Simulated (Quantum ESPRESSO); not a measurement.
# VSe: a ladder in cutoff, mesh and threshold together, part 2 of 2

Wanted: the cheapest choice of cutoff, mesh and threshold together that holds the magnetic results of VSe.

Quantum ESPRESSO 7.5; PBE; plane waves with GBRV 1.5 PBE potentials, no spin-orbit coupling (settings of the first rung).

So far, largest spin moment in the atom's sphere (μB): step 2 (rung 1, start ferro ++) 1.93; step 3 (rung 1, start antiferro +-) 1.73; step 4 (rung 2, start ferro ++) 1.68; step 5 (rung 2, start antiferro +-) 1.66; step 6 (rung 3, start ferro ++) 1.73.

The database entry behind the starting cell is an old determination (1939), so it need not match the best structure at ambient conditions.

## 7. Rung 3, start antiferro +-

pw.in

```
&CONTROL
  calculation = 'scf'
  prefix = 'pwscf'
  outdir = './tmp'
  pseudo_dir = './pseudo'
  disk_io = 'nowf'
/
&SYSTEM
  ibrav = 0
  nat = 4
  ntyp = 3
  ecutwfc = 40
  ecutrho = 280
  nbnd = 27
  occupations = 'smearing'
  smearing = 'fd'
  degauss = 0.00367493
  nspin = 2
  starting_magnetization(1) = 0.1538
  starting_magnetization(2) = -0.1538
  starting_magnetization(3) = 0
/
&ELECTRONS
  conv_thr = 8d-09
  electron_maxstep = 150
  mixing_beta = 0.3
/
ATOMIC_SPECIES
V1     50.9415 v_pbe_v1.4.uspp.F.UPF
V2     50.9415 v_pbe_v1.4.uspp.F.UPF
Se     78.9710 se_pbe_v1.uspp.F.UPF
CELL_PARAMETERS angstrom
   3.5820000000    0.0000000000    0.0000000000
  -1.7910000000    3.1021029964    0.0000000000
   0.0000000000    0.0000000000    5.9920000000
ATOMIC_POSITIONS crystal
V1      0.0000000000    0.0000000000    0.0000000000
V2      0.0000000000    0.0000000000    0.5000000000
Se      0.3333333333    0.6666666667    0.2500000000
Se      0.6666666667    0.3333333333    0.7500000000
K_POINTS automatic
8 8 4 0 0 0
```

Run with:

```bash
$ OMP_NUM_THREADS=1 mpirun -n 2 pw.x -nk 2 -in pw.in > pw.out
```

The log of the run:

```text
     [... lines left out ...]
Program PWSCF v.7.5 starts
     [... lines left out ...]
     number of atoms/cell      =            4
     [... lines left out ...]
     number of electrons       =        38.00
     number of Kohn-Sham states=           27
     kinetic-energy cutoff     =      40.0000  Ry
     charge density cutoff     =     280.0000  Ry
     scf convergence threshold =      8.0E-09
     [... lines left out ...]
     12 Sym. Ops., with inversion, found
     [... lines left out ...]
     number of k points=    35  Fermi-Dirac smearing, width (Ry)=  0.0037
     [... lines left out ...]
     iteration # 16     ecut=    40.00 Ry     beta= 0.30
     [... lines left out ...]
     Magnetic moment per site  (integrated on atomic sphere of radius R)
     atom   1 (R=0.294)  charge= 11.1507  magn=  1.7228
     atom   2 (R=0.294)  charge= 11.1508  magn= -1.7228
     atom   3 (R=0.294)  charge=  4.0137  magn= -0.0000
     atom   4 (R=0.294)  charge=  4.0137  magn= -0.0000
     [... lines left out ...]
     the Fermi energy is    13.0056 ev
!    total energy              =    -377.49064677 Ry
     estimated scf accuracy    <          5.1E-09 Ry
     smearing contrib. (-TS)   =      -0.00237866 Ry
     [... lines left out ...]
     total magnetization       =    -0.00 Bohr mag/cell
     absolute magnetization    =     4.11 Bohr mag/cell
     convergence has been achieved in  16 iterations
```

Elapsed: 62 s, on 2 MPI ranks of Arm Neoverse V1, shared host; peak memory 0.28 GiB.

This step gave:

| Property | Result |
| --- | --- |
| magnetization | 0 μB |
| final state | antiferromagnetic |
| largest moment | 1.723 μB |

## 8. Rung 4, start ferro ++

pw.in

```
&CONTROL
  calculation = 'scf'
  prefix = 'pwscf'
  outdir = './tmp'
  pseudo_dir = './pseudo'
  disk_io = 'nowf'
/
&SYSTEM
  ibrav = 0
  nat = 4
  ntyp = 2
  ecutwfc = 52
  ecutrho = 364
  nbnd = 29
  occupations = 'smearing'
  smearing = 'fd'
  degauss = 0.00367493
  nspin = 2
  starting_magnetization(1) = 0.1538
  starting_magnetization(2) = 0
/
&ELECTRONS
  conv_thr = 4d-10
  electron_maxstep = 150
  mixing_beta = 0.3
/
ATOMIC_SPECIES
V      50.9415 v_pbe_v1.4.uspp.F.UPF
Se     78.9710 se_pbe_v1.uspp.F.UPF
CELL_PARAMETERS angstrom
   3.5820000000    0.0000000000    0.0000000000
  -1.7910000000    3.1021029964    0.0000000000
   0.0000000000    0.0000000000    5.9920000000
ATOMIC_POSITIONS crystal
V       0.0000000000    0.0000000000    0.0000000000
V       0.0000000000    0.0000000000    0.5000000000
Se      0.3333333333    0.6666666667    0.2500000000
Se      0.6666666667    0.3333333333    0.7500000000
K_POINTS automatic
10 10 6 0 0 0
```

The log of the run:

```text
     [... lines left out ...]
Program PWSCF v.7.5 starts
     [... lines left out ...]
     number of atoms/cell      =            4
     [... lines left out ...]
     number of electrons       =        38.00
     number of Kohn-Sham states=           29
     kinetic-energy cutoff     =      52.0000  Ry
     charge density cutoff     =     364.0000  Ry
     scf convergence threshold =      4.0E-10
     [... lines left out ...]
     24 Sym. Ops., with inversion, found (12 have fractional translation)
     [... lines left out ...]
     number of k points=    56  Fermi-Dirac smearing, width (Ry)=  0.0037
     [... lines left out ...]
     iteration # 15     ecut=    52.00 Ry     beta= 0.30
     [... lines left out ...]
     Magnetic moment per site  (integrated on atomic sphere of radius R)
     atom   1 (R=0.294)  charge= 11.1528  magn=  1.7657
     atom   2 (R=0.294)  charge= 11.1528  magn=  1.7657
     atom   3 (R=0.294)  charge=  4.0117  magn= -0.0337
     atom   4 (R=0.294)  charge=  4.0117  magn= -0.0337
     [... lines left out ...]
     the Fermi energy is    13.0737 ev
!    total energy              =    -377.49321097 Ry
     estimated scf accuracy    <          8.5E-11 Ry
     smearing contrib. (-TS)   =      -0.00226289 Ry
     [... lines left out ...]
     total magnetization       =     4.13 Bohr mag/cell
     absolute magnetization    =     4.32 Bohr mag/cell
     convergence has been achieved in  15 iterations
```

The job ended after 1.9 min (2 MPI ranks; peak memory 0.46 GiB; 3.8 min of CPU time).

Numbers from this step:

```
magnetization  : 4.132 μB
final state    : ferromagnetic
largest moment : 1.766 μB
```

## 9. Rung 4, start antiferro +-

Changes to pw.in since step 8:

```diff
@@ -10,6 +10,6 @@
   nat = 4
-  ntyp = 2
+  ntyp = 3
   ecutwfc = 52
   ecutrho = 364
-  nbnd = 29
+  nbnd = 27
   occupations = 'smearing'
@@ -19,3 +19,4 @@
   starting_magnetization(1) = 0.1538
-  starting_magnetization(2) = 0
+  starting_magnetization(2) = -0.1538
+  starting_magnetization(3) = 0
 /
@@ -27,3 +28,4 @@
 ATOMIC_SPECIES
-V      50.9415 v_pbe_v1.4.uspp.F.UPF
+V1     50.9415 v_pbe_v1.4.uspp.F.UPF
+V2     50.9415 v_pbe_v1.4.uspp.F.UPF
 Se     78.9710 se_pbe_v1.uspp.F.UPF
@@ -34,4 +36,4 @@
 ATOMIC_POSITIONS crystal
-V       0.0000000000    0.0000000000    0.0000000000
-V       0.0000000000    0.0000000000    0.5000000000
+V1      0.0000000000    0.0000000000    0.0000000000
+V2      0.0000000000    0.0000000000    0.5000000000
 Se      0.3333333333    0.6666666667    0.2500000000
```

The log of the run:

```text
     [... lines left out ...]
Program PWSCF v.7.5 starts
     [... lines left out ...]
     number of atoms/cell      =            4
     [... lines left out ...]
     number of electrons       =        38.00
     number of Kohn-Sham states=           27
     kinetic-energy cutoff     =      52.0000  Ry
     charge density cutoff     =     364.0000  Ry
     scf convergence threshold =      4.0E-10
     [... lines left out ...]
     12 Sym. Ops., with inversion, found
     [... lines left out ...]
     number of k points=    72  Fermi-Dirac smearing, width (Ry)=  0.0037
     [... lines left out ...]
     iteration # 18     ecut=    52.00 Ry     beta= 0.30
     [... lines left out ...]
     Magnetic moment per site  (integrated on atomic sphere of radius R)
     atom   1 (R=0.294)  charge= 11.1510  magn=  1.7210
     atom   2 (R=0.294)  charge= 11.1510  magn= -1.7210
     atom   3 (R=0.294)  charge=  4.0131  magn=  0.0000
     atom   4 (R=0.294)  charge=  4.0131  magn=  0.0000
     [... lines left out ...]
     the Fermi energy is    12.9977 ev
!    total energy              =    -377.49106936 Ry
     estimated scf accuracy    <          1.6E-10 Ry
     smearing contrib. (-TS)   =      -0.00231007 Ry
     [... lines left out ...]
     total magnetization       =     0.00 Bohr mag/cell
     absolute magnetization    =     4.11 Bohr mag/cell
     convergence has been achieved in  18 iterations
```

Run time: 2.8 min. Hardware: 2 MPI ranks; peak memory 0.49 GiB.

Numbers from this step:

```yaml
magnetization: 0 μB
final_state: antiferromagnetic
largest_moment: 1.721 μB
```

## 10. Side by side

Ladder, by row:

| rung | cutoff (eV) | mesh | state from the first start | state from the second start | second less first (meV a seeded atom) | moment, first (μB) | moment, second (μB) | CPU time (s) |
| --- | --- | --- | --- | --- | --- | --- | --- | --- |
| 1 | 299 | 4x4x2 | ferromagnetic | antiferromagnetic | 16.22 | 1.935 | 1.727 | 26.54 |
| 2 | 408 | 4x4x2 | ferromagnetic | antiferromagnetic | 6.449 | 1.675 | 1.655 | 36.76 |
| 3 | 544 | 8x8x4 | ferromagnetic | antiferromagnetic | 19.57 | 1.733 | 1.723 | 217 |
| 4 | 707 | 10x10x6 | ferromagnetic | antiferromagnetic | 14.57 | 1.766 | 1.721 | 565.4 |

## 11. What came out

- range of the largest moment, first start: 1.68 to 1.93 μB; second start 1.66 to 1.73 μB
- range of CPU time: 27 s to 9.4 min
- range of the energy difference: 6.45 to 19.6 meV a seeded atom

In words: Only the last rung can serve as the reference, and the rung before it still differs from it in state, moments or energy, so convergence is not shown.

[Logs and program files are shortened in this print: banners, set-up blocks, solver, clock and traceback lines can be left out without a mark of their own.]

[Logs are printed without paths, hosts, clocks, repeated set-up lines and the standing remarks that a program may print on its own settings, such as how far it seeks lower states.]

[Hosts, paths, dates, database ids (printed as entryN), source tags and the programs' standing remarks are cut or masked in the printed files.]

[Where a cell is said to come from a database of computed structures, the database is the Materials Project.]
